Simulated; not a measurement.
# EuNiGe3: easy axis and its convergence

Wanted: the anisotropy energy of EuNiGe3 on more than one mesh.

Method: LDA with U = 6 eV on Eu f; plane-wave spin-polarised DFT, collinear, default PAW files, self-consistent single point.

Most raw output is cut from this account.

## (1) Starting point

Symmetry: I4mm, No. 107, tetragonal system. The conventional cell has a = 4.332 Å, b = 4.332 Å, c = 9.813 Å, α = 90.00°, β = 90.00°, γ = 90.00°. Eu has 12 Ge at 3.17 to 3.30 Å and 5 Ni at 3.38 to 3.42 Å nearest. Nearest to Ni lie 5 Ge at 2.33 to 2.37 Å and 5 Eu at 3.38 to 3.42 Å. Nearest to Ge lie 2 Ni at 2.37 Å and 6 Ge at 2.70 to 3.06 Å and 4 Eu at 3.24 to 3.30 Å. Nearest to Ge lie 1 Ni at 2.33 Å and 4 Ge at 2.70 Å and 4 Eu at 3.17 Å. Farther neighbours are not listed.

## (2) Self-consistent state

The anisotropy is taken about the ferromagnetic state from the start «ferro ++», the lowest with moments of 1 typed order that finished (3 did not); other orders were not tried. Wavevectors q are in fractions of the reciprocal vectors of the smallest cell of the crystal, not of the conventional one.

Contents of input.yaml:

```yaml
crystal:
  lattice:
    - [-2.16576158, 2.16576158, 4.90647987]
    - [2.16576158, -2.16576158, 4.90647987]
    - [2.16576158, 2.16576158, -4.90647987]
  atoms:
    - { symbol: Eu, position: [0.00163299, 0.00163299, 0.0], spin: 7.0 }
    - { symbol: Ni, position: [0.34593768, 0.34593768, 0.0], spin: 1.0 }
    - { symbol: Ge, position: [0.24737291, 0.74737291, 0.5] }
    - { symbol: Ge, position: [0.74737291, 0.24737291, 0.5] }
    - { symbol: Ge, position: [0.58318451, 0.58318451, 0.0] }
magnetization:
  spin_polarized: true
kpoints:
  mp_grid: { grid: [12, 12, 12] }
hamiltonian:
  xc: lda
  hubbard: { sites: [{ species: Eu, l: f, u_eff: 6.0 }] }
scf:
  occupations: { method: fermi_dirac, width: 0.15 }
checkpoint:
  write: ground.run
  compress: false
  write_wavefunctions: false
  write_every: 100000
output:
  write_density: true
  write_potential: true
  elf: true
  volumetric_format: npy
```

Started as:

```console
$ dft run input.yaml --threads 4 --pin off --max-ram 8192MiB --backend cpu --events-out ev --progress --plain --runs-dir out
```

Elapsed: 4.5 min, on 4 threads of Arm Neoverse N1, shared host; peak memory 1.6 GiB.

Site moment by atom:

```tsv
atom	site moment (μB)
Eu1	6.87
Ni2	-0.03
Ge3	-0.01
Ge4	-0.01
Ge5	-0.01
```

## (3) Anisotropy on a 12×12×12 mesh

Without spin–orbit coupling the computed energy does not depend on the moments' direction. This run adds it in second variation and turns the moments along several directions.

Contents of input.yaml:

```yaml
crystal:
  lattice:
    - [-2.16576158, 2.16576158, 4.90647987]
    - [2.16576158, -2.16576158, 4.90647987]
    - [2.16576158, 2.16576158, -4.90647987]
  atoms:
    - { symbol: Eu, position: [0.00163299, 0.00163299, 0.0], spin: 6.9 }
    - { symbol: Ni, position: [0.34593768, 0.34593768, 0.0] }
    - { symbol: Ge, position: [0.24737291, 0.74737291, 0.5] }
    - { symbol: Ge, position: [0.74737291, 0.24737291, 0.5] }
    - { symbol: Ge, position: [0.58318451, 0.58318451, 0.0] }
magnetization:
  spin_polarized: true
kpoints:
  mp_grid: { grid: [12, 12, 12] }
hamiltonian:
  xc: lda
  hubbard: { sites: [{ species: Eu, l: f, u_eff: 6.0 }] }
scf:
  occupations: { method: fermi_dirac, width: 0.15 }
  lower_state_search: "off"
output:
  eigenstates:
    nscf_kmesh: { grid: [12, 12, 12] }
    top_band: c117
    magnetocrystalline_anisotropy: {}
checkpoint:
  read: ground.run
```

It took 9.2 min on 4 threads; peak memory 2.9 GiB.

Numbers from this step:

- free energy: -26988.8704 eV
- magnetization: 6.964 μB
- symmetry operations: 8
- final state: ferromagnetic
- electrons in the Hubbard shells: 6.957 electrons
- kernel scale: 1.003
- Goldstone residual: 0.005627
- uniaxial constants K1, K2: -0.02312, 0.007891 meV
- K1, K2 by tetrahedra: -0.03355, -0.003794 meV

Force theorem, second variation; meV a cell from the first direction. Anisotropy, by row:

```tsv
x	y	z	energy (meV)	energy tetrahedra (meV)	beyond first order (meV)	spread (meV)	spread tetrahedra (meV)	on atom Eu1 (meV)	on atom Ni2 (meV)	on atom Ge3 (meV)	on atom Ge4 (meV)	on atom Ge5 (meV)
0	0	1	0	0	0.1675	0	0	0	0	0	0	0
-0.7071	0.7071	0	-0.01983	-0.04077	0.1414	0.08102	0.327	0.006636	0.007136	0.02276	0.02276	-0.07665
-1	0	0	-0.01062	-0.03392	0.1404	0.0797	0.3256	0.02173	0.007144	0.02914	0.01562	-0.07727
-0.5	0.5	0.7071	-0.01074	-0.01858	0.1286	0.05162	0.2282	0.002406	0.003401	0.01148	0.01148	-0.03854
```

Energies count from the first direction. The columns «spread» are the scatter between sub-meshes. A cell here is the cell of the run, with 5 atoms. «Beyond first order» is the run's estimate of what its approximation leaves out. The last columns give the parts found on single atoms, which need not add up to the whole.

The directions spread over 0.0198 meV a cell, the easiest of those tried, (-0.71, 0.71, 0.00), lying 90° from the conventional c axis. The largest of the run's measures of uncertainty (scatter between sub-meshes where computed, gap between the sums, terms beyond first order) is 0.327 meV.

## (4) Anisotropy on a 8×8×8 mesh

Differences of this size are sensitive to the sampling, so the pass is repeated on another mesh.

input.yaml, as its differences from that of step 3:

```diff
@@ -23,3 +23,3 @@
   eigenstates:
-    nscf_kmesh: { grid: [12, 12, 12] }
+    nscf_kmesh: { grid: [8, 8, 8] }
     top_band: c117
```

It took 4.1 min on 4 threads; peak memory 1.7 GiB; 16 min of CPU time.

This step gave:

```yaml
free_energy: -26988.8704 eV
magnetization: 6.964 μB
symmetry_operations: 8
final_state: ferromagnetic
electrons_in_the_hubbard_shells: 6.957 electrons
kernel_scale: 1.003
goldstone_residual: 0.005598
uniaxial_constants_k1_k2: -0.01914, 0.008680 meV
k1_k2_by_tetrahedra: 0.02376, 0.02929 meV
```

Force theorem, second variation; meV a cell from the first direction. Anisotropy, by row:

```tsv
x	y	z	energy (meV)	energy tetrahedra (meV)	beyond first order (meV)	spread (meV)	spread tetrahedra (meV)	on atom Eu1 (meV)	on atom Ni2 (meV)	on atom Ge3 (meV)	on atom Ge4 (meV)	on atom Ge5 (meV)
0	0	1	0	0	0.1664	0	0	0	0	0	0	0
-0.7071	0.7071	0	-0.01517	0.04955	0.1408	0.3224	1.058	0.007329	0.007823	0.02237	0.02237	-0.07235
-1	0	0	-0.005749	0.05654	0.1398	0.2763	0.9929	0.02269	0.007846	0.02798	0.01604	-0.07301
-0.5	0.5	0.7071	-0.008577	0.01833	0.1284	0.2137	0.5892	0.002542	0.003773	0.01125	0.01125	-0.03641
```

The directions spread over 0.0152 meV a cell, the easiest of those tried, (-0.71, 0.71, 0.00), lying 90° from the conventional c axis. The largest of the run's measures of uncertainty (scatter between sub-meshes where computed, gap between the sums, terms beyond first order) is 1.06 meV.

## (5) Convergence

```tsv
mesh	range of energies (meV a cell)	easiest, from c (°)	time
8×8×8	0.0152	90	4.1 min
12×12×12	0.0198	90	9.2 min
```

## (6) Outcome

| Property | Result |
| --- | --- |
| spread of the directions' energies | 0.0198 meV a cell |
| largest measure of uncertainty | 0.327 meV |

**Reading.** The easy direction is not determined: the directions spread over 0.0198 meV a cell, while its error estimate, its scatter between sub-meshes or the gap between its two sums reaches 0.327 meV. Between the last two meshes the direction of the smeared sum stays and the size goes from 0.0152 to 0.0198 meV, so the size is not converged. The sum by tetrahedra picks another easy direction than the smeared sum on 8×8×8.

**Limits.** The dipole–dipole energy is not included. The cell is a computed entry of a database, at its computed volume; whether it is the phase that this substance takes at low temperature was not checked, so the results belong to this structure alone. The 4f shell is half filled, so it carries no orbital moment to first order.

[Logs and program files are shortened in this print: banners, set-up blocks, solver, clock and traceback lines can be left out without a mark of their own.]

[Logs are printed without paths, hosts, clocks, repeated set-up lines and the standing remarks that a program may print on its own settings, such as how far it seeks lower states.]

[Hosts, paths, dates, database ids (printed as entryN), source tags and the programs' standing remarks are cut or masked in the printed files.]

[Where a cell is said to come from a database of computed structures, the database is the Materials Project.]
